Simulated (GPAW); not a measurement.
# Near-edge structure at the Li K edge of LiCuO2 (C2/m), part 2 of 2

Aim: the near-edge shape at the Li K edge of LiCuO2 (C2/m), and what the core hole does to it.

GPAW 26.7.0; X-ray absorption from dipole matrix elements to empty bands, plane-wave PAW LDA+U.

So far. Step 5 (Spectrum with FCH, Li atom 7): Main maxima below 24 eV (height): 0.7 eV (0.21), 6.5 eV (2.03) and 8.5 eV (3.88).  Step 5 (Spectrum with FCH, Li atom 7): The hole costs E(hole) − E(ground) = 47.83 eV, and the lowest empty level of the hole cell on the spectrum's mesh lies at 3.92 eV, which puts the zero at 51.76 eV.

### 6. Spectrum with FCH, Li atom 7

Another set-up is tried: charge keyword to -2.

Contents of xas.py:

```python
import numpy as np
from ase import Atoms
from ase.parallel import parprint, paropen
from gpaw import GPAW, PW, FermiDirac, Mixer, MixerDif, setup_paths
from gpaw.test import gen
setup_paths.insert(0, '.')
gen('Li', name='fch1s', xcname='LDA', corehole=(1, 0, 1), write_xml=True)
from gpaw.mpi import world
world.barrier()

atoms = Atoms('Cu6O12Li6',
    cell=[[-0.14428532, -4.04571878, -4.80049511],
     [0.14428532, -4.04571878, 4.80049511],
     [-5.70581632, -2.69714585, 0]],
    scaled_positions=[[0, 0, 0],
     [0.33333333, 0.33333333, 0],
     [0.66666667, 0.66666667, 0],
     [0.66666667, 0.66666667, 0.5],
     [0, 0, 0.5],
     [0.33333333, 0.33333333, 0.5],
     [0.02366288, 0.27580708, 0.55079505],
     [0.35699622, 0.60914042, 0.55079505],
     [0.69032955, 0.94247375, 0.55079505],
     [0.69032955, 0.94247375, 0.05079505],
     [0.02366288, 0.27580708, 0.05079505],
     [0.35699622, 0.60914042, 0.05079505],
     [0.64300378, 0.39085958, 0.94920495],
     [0.97633712, 0.72419292, 0.94920495],
     [0.30967045, 0.05752625, 0.94920495],
     [0.30967045, 0.05752625, 0.44920495],
     [0.64300378, 0.39085958, 0.44920495],
     [0.97633712, 0.72419292, 0.44920495],
     [0, 0.5, 0.25],
     [0.33333333, 0.83333333, 0.25],
     [0.66666667, 0.16666667, 0.25],
     [0.33333333, 0.83333333, 0.75],
     [0.66666667, 0.16666667, 0.75],
     [0, 0.5, 0.75]],
    magmoms=[1.0, 1.0, 1.0, -1.0, -1.0, -1.0, 0.0, 0.0, 0.0, 0.0, 0.0, 0.0, 0.0, 0.0, 0.0, 0.0, 0.0, 0.0, 0.0, 0.0, 0.0, 0.0, 0.0, 0.0],
    pbc=True)
atoms.calc = calc = GPAW(legacy_gpaw=True, mode=PW(500), xc='LDA', setups={'Cu': ':d,5', 18: 'fch1s'},
    kpts={'size': (2, 2, 2), 'gamma': True}, occupations=FermiDirac(0.02),
    charge=-2, mixer=MixerDif(0.05, 8, 50), maxiter=150,
    convergence={'density': 0.0001}, txt='scf.txt')
energy = atoms.get_potential_energy() + calc.get_reference_energy()
ef = calc.get_fermi_level()
out = dict(energy=energy, fermi=ef, forces=atoms.get_forces().tolist(), magmoms=atoms.get_magnetic_moments().tolist())
parprint(f'all-electron energy {energy:.4f} eV, Fermi level {ef:.4f} eV')
ev = np.array([[calc.get_eigenvalues(k, s) for k in range(len(calc.get_ibz_k_points()))] for s in range(calc.get_number_of_spins())])
out['homo'], out['lumo'], out['counts'] = ev[ev < ef].max(), ev[ev > ef].min(), sorted(set((ev < ef).sum((0, 2)).tolist()))
out['filled'] = (ev[:, 0] < ef).sum(1).tolist()

from ase.units import Ha
from gpaw.xas import dipole_matrix_elements
nb = int(calc.get_number_of_electrons() / 2) + 135
top, nb = nb, nb + 8 + nb // 12
nscf = calc.fixed_density(kpts={'size': (3, 3, 3), 'gamma': True}, nbands=nb,
    convergence={'bands': top, 'eigenstates': 1e-5}, maxiter=60, txt='nscf.txt')
cell = atoms.cell.array
ops = [cell.T @ U.T @ np.linalg.inv(cell.T) for U in nscf.wfs.kd.symmetry.op_scc]
filled = [72, 72]  # bands filled in the ground state, by spin
E = np.arange(-6, 34, 0.1)
fwhm = np.interp(E, [4, 25], [0.9, 3.5])
Y, X, zero, highest = 0, 0, 1e9, 1e9
for spin in range(nscf.get_number_of_spins()):
    wfs = nscf.wfs
    A = dipole_matrix_elements(wfs.setups[18])
    eps = np.zeros((wfs.kd.nibzkpts, nb))
    d = np.zeros((3, A.shape[1], wfs.kd.nibzkpts, nb), complex)
    for kpt in wfs.kpt_u:
        if kpt.s == spin and 18 in kpt.P_ani:
            eps[kpt.k] = kpt.eps_n * Ha
            d[:, :, kpt.k] = (kpt.weight * wfs.nspins / 2) ** 0.5 * np.inner(A, kpt.P_ani[18])
    world.sum(eps)
    world.sum(d)
    T = np.einsum('amkn,bmkn->abkn', d, d.conj()).real
    T = sum(np.einsum('ai,ijkn,bj->abkn', R, T, R) for R in ops) / len(ops)
    empty = np.ones_like(eps, bool) & (np.arange(nb) >= filled[spin])
    zero, highest = min(zero, eps[empty].min()), min(highest, eps[:, top - 1].min())
    lines = [(eps, T, empty)] if spin == 0 else lines + [(eps, T, empty)]
for eps, T, empty in lines:
    f = np.einsum('aakn->akn', T).reshape(3, -1)
    x = eps.ravel() - zero
    w = np.interp(x, E, fwhm) / 2.35482
    g = np.exp(-0.5 * ((E[:, None] - x) / w) ** 2) / (w * (2 * np.pi) ** 0.5)
    Y = Y + (f * empty.ravel()) @ g.T
    X = X + (f * ~empty.ravel()) @ g.T
out.update(E=E.round(2).tolist(), xas=Y.tolist(), xes=X.tolist(), zero=zero, valid=highest - zero, nk=len(eps), nb=nb)
for i in range(0, len(E), 10):
    parprint(f'{E[i]:7.2f}', *(f'{v:10.3e}' for v in Y[:, i]))
import json
with paropen('out.json', 'w') as f:
    json.dump(out, f)
```

On the command line:

```bash
> OMP_NUM_THREADS=1 mpirun -n 4 gpaw python xas.py
```

It took 11 min on 4 MPI ranks of Arm Neoverse V2, shared host; peak memory 0.37 GiB.

The fault put into the input: the charge keyword adds two electrons for one core hole.

The first core-hole run, which has the sound setting, is the one that is kept.

### 7. What the core hole does

Both curves are counted from their own zero, so only the shift of weight within the empty states shows.

```csv
E (eV),no hole,FCH
-2.0,0.00,0.00
-1.0,0.00,0.00
0.0,0.06,0.09
1.0,0.13,0.18
2.0,0.00,0.01
3.0,0.00,0.00
4.0,0.00,0.01
5.0,0.04,0.29
6.0,0.19,1.66
7.0,0.25,1.88
8.0,0.23,3.29
9.0,0.64,3.40
10.0,1.18,2.05
11.0,1.33,1.68
12.0,1.71,0.99
13.0,2.27,0.80
14.0,2.61,0.80
15.0,2.48,0.72
16.0,1.93,0.68
17.0,1.74,0.55
18.0,1.57,0.38
19.0,1.14,0.32
20.0,0.82,0.33
21.0,0.69,0.36
22.0,0.64,0.39
23.0,0.63,0.39
24.0,0.61,0.40
25.0,0.60,0.41
26.0,0.57,0.40
27.0,0.53,0.40
28.0,0.49,0.40
29.0,0.48,0.42
30.0,0.48,0.44
31.0,0.49,0.44
32.0,0.47,0.43
```

With each curve scaled to its own mean, the area from −2 to 6 eV with the hole is 1.3 against 0.3, and the centre of weight from −1 to 20 eV moves by -3.9 eV: the hole pulls the absorber's empty states down.

### 8. What came out

* absorber and edge: Li K, atom 7 of the ground-state input (counted from 1)
* surroundings: 4 O at 2.11 Å and 2 O at 2.12 Å (distorted octahedral, site symmetry 2/m)
* highest intensity below 16 eV: 8.5 eV above the zero, height 3.88
* photon energy of the zero (spin-polarised hole, raw): 51.8 eV (LDA puts this hole about 1 eV below PBE, itself good to a few eV)

**Reading.** The Li K edge of atom 7, with 4 O at 2.11 Å and 2 O at 2.12 Å (distorted octahedral, site symmetry 2/m), has its highest intensity of the first 16 eV at 8.5 eV above the zero, near 60 eV in photon energy (LDA puts this hole about 1 eV below PBE, itself good to a few eV), 3.9 times the mean level of the first 20 eV (Gaussian full width 0.9 eV up to 4 eV, rising linearly to 3.5 eV at 25 eV). With each curve scaled to its own mean, the area from −2 to 6 eV with the hole is 1.3 against 0.3, and the centre of weight from −1 to 20 eV moves by -3.9 eV: the hole pulls the absorber's empty states down. At the Li K edge of atom 7 polarisation matters most near 9.4 eV, where the curves differ by 2.8 on this scale. The hole lies in one spin channel, while the script sums the empty states of both and takes the lower zero; where the two channels are split, this blurs and shifts the curve. The starting moments shrank to 0.00 μB or less, so this is hardly a magnetic state. The holes are only 6.3 Å apart, so the shape is probably not converged with cell size; no larger cell was run here. The mesh is coarse (0.37 Å⁻¹ between points), so small maxima may be mesh ripples. Lifetime broadening is put in by hand, and intensities beyond about 20 eV depend on it and on the partial waves; weight that the partial waves miss at high energy is lost. The structure is a computed Materials Project entry and may be a hypothetical form.

[Logs are printed without paths, hosts, clocks, repeated set-up lines and the standing remarks that a program may print on its own settings, such as how far it seeks lower states.]

[Hosts, paths, dates, database ids (printed as entryN), source tags and the programs' standing remarks are cut or masked in the printed files.]

[Lists of maxima count a maximum above −3 eV only where it reaches 4 % of the highest in the window and stands out from its surroundings by 2 % of it (1.5 % where it reaches 55 %); shoulders and weaker maxima are passed over, and of the rest the first, up to two pre-edge ones and the few strongest are named.]
